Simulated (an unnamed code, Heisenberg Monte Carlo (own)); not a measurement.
# SrFe2As2: the spin model worked by hand

Given the computed couplings of SrFe2As2, work out by hand what they imply, and check the program's own numbers.

Method: PBE; plane-wave spin-polarised DFT, collinear, PAW, exchange couplings from one run's states; PAW set soft_1, in the unnamed code.

In doubt: couplings from runs with rigid moments are approximate, which bears on exchange couplings and what follows from them.

## Step 1: The structure

Symmetry: I4/mmm, No. 139, tetragonal system. The conventional cell has a = 3.924 Å, b = 3.924 Å, c = 12.364 Å, α = 90.00°, β = 90.00°, γ = 90.00°. Sr has 8 As at 3.27 Å and 8 Fe at 3.66 Å nearest. Fe has 4 As at 2.39 Å and 4 Fe at 2.77 Å and 4 Sr at 3.66 Å nearest. Nearest to As lie 4 Fe at 2.39 Å and 4 Sr at 3.27 Å. Farther neighbours are not listed.

## Step 2: What the run gave

Contents of input.yaml:

```yaml
crystal:
  lattice:
    - [-1.96215, 1.96215, 6.1822]
    - [1.96215, -1.96215, 6.1822]
    - [3.9243, 3.9243, -12.3644]
  atoms:
    - { symbol: Sr, position: [0.0, 0.0, 0.0] }
    - { symbol: Sr, position: [0.0, 0.0, 0.5] }
    - { symbol: Fe, position: [0.25, 0.75, 0.25], spin: 2.0 }
    - { symbol: Fe, position: [0.25, 0.75, 0.75], spin: -2.0 }
    - { symbol: Fe, position: [0.75, 0.25, 0.25], spin: -2.0 }
    - { symbol: Fe, position: [0.75, 0.25, 0.75], spin: 2.0 }
    - { symbol: As, position: [0.36, 0.36, 0.0] }
    - { symbol: As, position: [0.36, 0.36, 0.5] }
    - { symbol: As, position: [0.64, 0.64, 0.0] }
    - { symbol: As, position: [0.64, 0.64, 0.5] }
magnetization:
  spin_polarized: true
kpoints:
  mp_grid: { grid: [12, 12, 6] }
  band_path:
    path:
      - [0.0, 0.0, 0.0]
      - [-0.5, -0.5, 1.0]
      - [-0.3003672584, -0.6996327416, 1.0]
      - [0.3003672584, -0.3003672584, 0.0]
      - [0.0, 0.0, 0.0]
      - [0.0, 0.0, -0.5]
      - [0.3003672584, -0.3003672584, -0.5]
    npoints: 11
hamiltonian:
  xc: pbe
  pseudopotentials: { kind: paw, paw: { folder: soft_1 } }
scf:
  occupations: { method: fermi_dirac, width: 0.05 }
  lower_state_search: "off"
output:
  write_bands: true
  eigenstates:
    nscf_kmesh: { grid: [12, 12, 6] }
    top_band: c144
    exchange_couplings: { magnetic: [{ species: Fe }] }
checkpoint:
  read: ground.run
```

Started as:

```
$ dft run input.yaml --threads 4 --pin off --max-ram 8192MiB --backend cpu --events-out ev --progress --plain --runs-dir out
```

Numbers of over 12 decimals in the logs are rounded to 6 here.

The log of the run:

```text
[...]
k-point 0 ↑: bands = [... 68 lower, 11.3430, 11.5067, 11.6802, 12.1326, 12.4092, 12.7117, 12.8741, 13.0713, ... 16 higher]
  k-point 1 ↑: bands = [... 68 lower, 11.4078, 11.5516, 11.6513, 12.0273, 12.6539, 12.7547, 12.7721, 12.9710, ... 16 higher]
  k-point 2 ↑: bands = [... 68 lower, 11.6518, 11.7153, 11.7574, 11.9646, 12.6199, 12.7096, 12.9607, 13.1593, ... 16 higher]
  k-point 153 ↓: bands = [... 68 lower, 11.5365, 11.5365, 12.0908, 12.0908, 12.3158, 12.3158, 13.2120, 13.2120, ... 16 higher]
[key lines of the parts left out:]
SCF converged after 3 iterations
Magnetization: 0.0000 μB (72.0000 up, 72.0000 down)
Free energy (F): -44440.573380 eV
Fermi energy:    12.202019 eV
```

Elapsed: 9.4 min, on 4 threads of Arm Neoverse V2, shared host; peak memory 4.1 GiB; 37 min of CPU time.

No rotation is typed; constrained moments failed or did not fit here, and the run fell back to rigid ones.

This run about the antiferromagnetic state, at rigid moments, gave the couplings below. The convention is E = −Σ J_ij e_i·e_j over ordered pairs of unit vectors, so every pair counts twice and J > 0 favours parallel moments. The Fe atoms that carry the moments see the same couplings, so one of them stands for all; s is +1 for neighbours whose moment is parallel in this state and −1 for opposed ones.

```tsv
distance (Å)	neighbours z	s	J (meV)
2.77	2	-1	-26.5
2.77	2	+1	4.17
3.92	4	-1	-10.9
5.55	2	+1	-0.518
5.55	2	+1	-2.86
6.18	2	-1	-1.82
6.20	4	-1	0.0225
6.20	4	+1	2.27
6.78	4	+1	0.266
6.78	4	-1	-0.618
7.32	4	+1	0.0319
7.32	4	+1	-0.397
```

Shells beyond 7.32 Å are left out: from this cut on the running sum stays, over the next shells, within 2.5 % of the sum out to 10.0 Å, so closeness to the program's value is partly built in; the exercise shows the formula.

## Step 3: The molecular field

Replace the neighbours of one spin by their thermal mean, ⟨e_j⟩ = s_j m ẑ. Since each pair enters the energy twice, the spin feels E = −h e_z with h = 2 J₀ m and J₀ = Σ z s J. A classical unit vector in this field has m = L(h/k_BT), and the Langevin function starts as L(x) ≈ x/3. A solution with m ≠ 0 first appears where 2 J₀/(3 k_BT) = 1.

| distance (Å) | z × s × J | term (meV) | running J₀ (meV) | 2 J₀/3k_B (K) |
| --- | --- | --- | --- | --- |
| 2.77 | 2 × (-1) × (-26.5) | 53 | 53 | 410 |
| 2.77 | 2 × (+1) × (4.17) | 8.34 | 61.3 | 475 |
| 3.92 | 4 × (-1) × (-10.9) | 43.6 | 105 | 812 |
| 5.55 | 2 × (+1) × (-0.518) | -1.04 | 104 | 804 |
| 5.55 | 2 × (+1) × (-2.86) | -5.72 | 98.2 | 760 |
| 6.18 | 2 × (-1) × (-1.82) | 3.64 | 102 | 788 |
| 6.20 | 4 × (-1) × (0.0225) | -0.09 | 102 | 787 |
| 6.20 | 4 × (+1) × (2.27) | 9.08 | 111 | 857 |
| 6.78 | 4 × (+1) × (0.266) | 1.06 | 112 | 866 |
| 6.78 | 4 × (-1) × (-0.618) | 2.47 | 114 | 885 |
| 7.32 | 4 × (+1) × (0.0319) | 0.128 | 114 | 886 |
| 7.32 | 4 × (+1) × (-0.397) | -1.59 | 113 | 873 |

With k_B = 0.08617 meV/K: T = 2 × 112.9 / (3 × 0.08617) = 873 K. The program, summing all shells, gives 877 K.

## Step 4: Energies of other orders

The energy of a collinear order is −Σ z s J a spin, with the signs s of that order. Summed by program over every pair out to 10.0 Å, against the free energies of self-consistent runs at a smearing of 0.05 eV (meV a magnetic atom, above «antiferro q=(0,0,1/2) +−−+»; q in fractions of the reciprocal vectors of the smallest cell):

| typed order | from the couplings | self-consistent | largest moment (μB) |
| --- | --- | --- | --- |
| antiferro q=(0,0,1/2) +−+− | 146 | 12.2 | 1.94 |
| antiferro +− | 119 | 83.5 | 1.74 |
| antiferro q=(1/2,1/2,1/2) +−−+ | 124 | 98.3 | 1.69 |
| ferro ++ | 198 | 142 | 0.63 |

## Step 5: Results

```
J₀ from the table                     : 113 meV
mean-field temperature by hand        : 873 K
mean-field temperature of the program : 877 K
```

**Reading.** The table gives J₀ = 113 meV and a mean-field temperature of 873 K, 0.46 % from the program's value. Summed by distance, the neighbours at 2.77 Å support the order most, with 61.3 meV. The negative terms, 4 of 12, work against the order and lower J₀ by 8.43 meV together. The couplings miss the energies of the other orders by up to 1094 %; leaving out the last 1 Å of pairs moves the sums by up to 3.02 meV. Fluctuations lower the estimate: 550 K by Tyablikov, 562 K by Monte Carlo (own code), smoothed heat-capacity peak and 604 K by its susceptibility peak, against 877 K in mean field.

To bear in mind: This exercise is set only for crystals whose listed pairs give the program's mean-field value within 4 %, so that agreement is no test of the method. Temperatures are for classical spins of fixed length. Couplings at rigid moments can miss size and sign. The cell is a database entry; whether it is the phase that this substance takes at low temperature was not checked, so the results belong to this structure alone. The program's own search for lower states was off in the run that this rests on.

[Logs and program files are shortened in this print: banners, set-up blocks, solver, clock and traceback lines can be left out without a mark of their own.]

[Logs are printed without paths, hosts, clocks, repeated set-up lines and the standing remarks that a program may print on its own settings, such as how far it seeks lower states.]

[Hosts, paths, dates, database ids (printed as entryN), source tags and the programs' standing remarks are cut or masked in the printed files.]

[Where a cell is said to come from a database of computed structures, the database is the Materials Project.]
